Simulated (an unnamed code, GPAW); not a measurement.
# Sn2SO (model structure): what the settings do to the optical spectrum, part 2 of 2

Aim: to see which settings the spectrum of Sn2SO (model structure) depends on. The structure is a model built here, which may or may not match a known phase. The cell is first relaxed with the unnamed code.

GPAW 26.7.0; DFT, PBE, plane-wave PAW (GPAW data sets), scalar-relativistic, RPA, optical limit.

So far. Step 5 (Dielectric function, RPA): The absorbance of the free sheet (E ∥ x) has its highest peak at 5.27 eV.  Step 6 (Fewer bands): The static polarisability goes from 2.53 to 2.34 Å.

**9. Broadening, 0.02 eV**

Only the lines' width or shape changes, not the transitions.

Input file df.py:

```python
from gpaw.response.df import DielectricFunction

df = DielectricFunction('full.gpw', frequencies={'type': 'nonlinear', 'domega0': 0.03, 'omega2': 8},
                        ecut=50,
                        eta=0.02,
                        nbands=40,
                        truncation='2D',
                        txt='df.txt')
for direction in ['x']:
    df.get_polarizability(xc='RPA', direction=direction, filename=f'df_{direction}.csv')
```

On the command line:

```sh
$ OMP_NUM_THREADS=1 python df.py
```

Numbers of over 12 decimals in the logs are rounded to 6 here.

Output:

```text
Using integrator: PointIntegrator
NonLinearFrequencyDescriptor(from 0.000 to 32.540 eV, 405 points)
Nonperiodic BCs:  [False False  True]
Using integrator: PointIntegrator
NonLinearFrequencyDescriptor(from 0.000 to 32.540 eV, 405 points)
Nonperiodic BCs:  [False False  True]

Calculating chi0 body with:
    Ground state adapter containing:
    Number of spins: 1
    Number of kpoints: 180
    Number of irreducible kpoints: 56
    Number of completely occupied states: 20
    Number of partially occupied states: 20

    Linear response parametrization:
    q_c: [0.0, 0.0, 0.0]
[...]
Calculating chi0 optical extensions with:
    Ground state adapter containing:
    Number of spins: 1
    Number of kpoints: 180
    Number of irreducible kpoints: 56
    Number of completely occupied states: 20
    Number of partially occupied states: 20

    Linear response parametrization:
    Number of frequency points: 405
    Planewave cutoff: 50.0
    Number of bands: 40
    Number of planewaves: 257
    Broadening (eta): 0.02
Integrating chi0 head and wings.

Symmetries of q_c:
    Direct symmetries (Uq -> q): 2
    Indirect symmetries (TUq -> q): 2
In total 4 allowed symmetries.

56 groups of equivalent kpoints. 68.888889% reduction.

Integral kind: spectral function wings
```

Numbers from this step:

```
static polarisability along x : 2.530 Å
```

The sum runs over mesh points 0.12 Å⁻¹ apart with no interpolation, so peaks are partly noise of the mesh and static values carry its error.

The absorbance of the free sheet has structure finer than the step of the table below, so its rows give means over 0.25 eV, whole bins alone (the curve runs from 0 to 7.04 eV). Peaks (eV: height): base run 5.270: 10.1; broadening, 0.02 eV 3.679: 12.0, 3.850: 11.9, 4.334: 14.5, 4.840: 9.89, 5.270: 13.1, 6.229: 8.33, 6.494: 7.65.

The runs together. The absorbance of the free sheet by photon energy; means over each step:

```csv
photon energy (eV),base run (%),"broadening, 0.02 eV (%)"
0.25,0.00226,3.0e-4
0.50,0.00884,0.00119
0.75,0.0212,0.00284
1.00,0.0420,0.00565
1.25,0.0773,0.0104
1.50,0.143,0.0196
1.75,0.300,0.0436
2.00,0.877,0.510
2.25,1.92,2.26
2.50,2.65,2.79
2.75,3.56,3.42
3.00,4.54,4.96
3.25,5.36,4.79
3.50,7.47,8.53
3.75,8.56,10.3
4.00,7.83,7.02
4.25,8.67,9.86
4.50,8.87,8.99
4.75,8.46,8.62
5.00,8.67,8.16
5.25,9.85,11.8
5.50,8.75,8.95
5.75,7.06,6.48
6.00,6.48,5.83
6.25,6.79,7.09
6.50,6.50,6.49
6.75,6.34,5.91
```

The static polarisability stays at 2.53 Å.

**10. Local-field cutoff, 130 eV**

The size of the dielectric matrix is changed.

Input file df.py:

```python
from gpaw.response.df import DielectricFunction

df = DielectricFunction('full.gpw', frequencies={'type': 'nonlinear', 'domega0': 0.03, 'omega2': 8},
                        ecut=130,
                        eta=0.15,
                        nbands=40,
                        truncation='2D',
                        txt='df.txt')
for direction in ['z']:
    df.get_polarizability(xc='RPA', direction=direction, filename=f'df_{direction}.csv')
```

On the command line:

```sh
$ OMP_NUM_THREADS=1 python df.py
```

Output:

```text
Using integrator: PointIntegrator
NonLinearFrequencyDescriptor(from 0.000 to 32.540 eV, 405 points)
Nonperiodic BCs:  [False False  True]
Using integrator: PointIntegrator
NonLinearFrequencyDescriptor(from 0.000 to 32.540 eV, 405 points)
Nonperiodic BCs:  [False False  True]

Calculating chi0 body with:
    Ground state adapter containing:
    Number of spins: 1
    Number of kpoints: 180
    Number of irreducible kpoints: 56
    Number of completely occupied states: 20
    Number of partially occupied states: 20

    Linear response parametrization:
    q_c: [0.0, 0.0, 0.0]
    Number of frequency points: 405
    Planewave cutoff: 130.0
    Number of bands: 40
    Number of planewaves: 1121
    Broadening (eta): 0.15

Integrating chi0 body.

Symmetries of q_c:
    Direct symmetries (Uq -> q): 2
    Indirect symmetries (TUq -> q): 2
In total 4 allowed symmetries.

56 groups of equivalent kpoints. 68.888889% reduction.

Integral kind: spectral function
```

The run ended with an error.

**11. Result**

Missteps, static runs and runs along another axis are left out of this table.

The runs compared:

```csv
no.,run,static polarisability along x (Å)
1,"dielectric function, RPA",2.527
2,fewer bands,2.341
3,"broadening, 0.02 eV (k not converged)",2.530
```

**12. What came out**

* static polarisability along x: 2.53 Å
* strongest absorbance peak: 5.27 eV
* peak absorbance: 10.1 %

In words: The static polarisability, missteps apart, moves most in “fewer bands” (-7 %). It changes by under 1 % in “broadening, 0.02 eV”. In the base run the highest peak of the absorbance is 10.1 % of normally incident light, at 5.27 eV (E ∥ x, up to 7 eV). Across the runs of step 11 the static polarisability along x runs from 2.34 Å (fewer bands) to 2.53 Å (broadening, 0.02 eV (k not converged)). Excitons and phonon-assisted transitions are missing; PBE gaps are as a rule too small, which pulls the onset down and the polarisability up. Spin-orbit coupling is left out although heavy atoms are present. The sum runs over mesh points, so small or evenly spaced maxima can still be ripples of the mesh. The curves end at 7 eV, about where the summed bands run out. GPAW gives the polarisability directly, with the Coulomb interaction cut off across the sheet. In this version of GPAW the matrix elements of the optical limit are incomplete, which can lower ε − 1 by up to a tenth where first-row anions or d states rule, and shift it by more in d metals. Besides steps told in other documents, this task had 2 steps that the program refused or didn't finish and 2 runs with a known fault of program or setting; those not told in a step above aren't shown.

[Machine, clock and banner lines and Python warnings are left out of the logs.]

[Logs are printed without paths, hosts, clocks, repeated set-up lines and the standing remarks that a program may print on its own settings, such as how far it seeks lower states.]

[Hosts, paths, dates, database ids (printed as entryN), source tags and the programs' standing remarks are cut or masked in the printed files.]
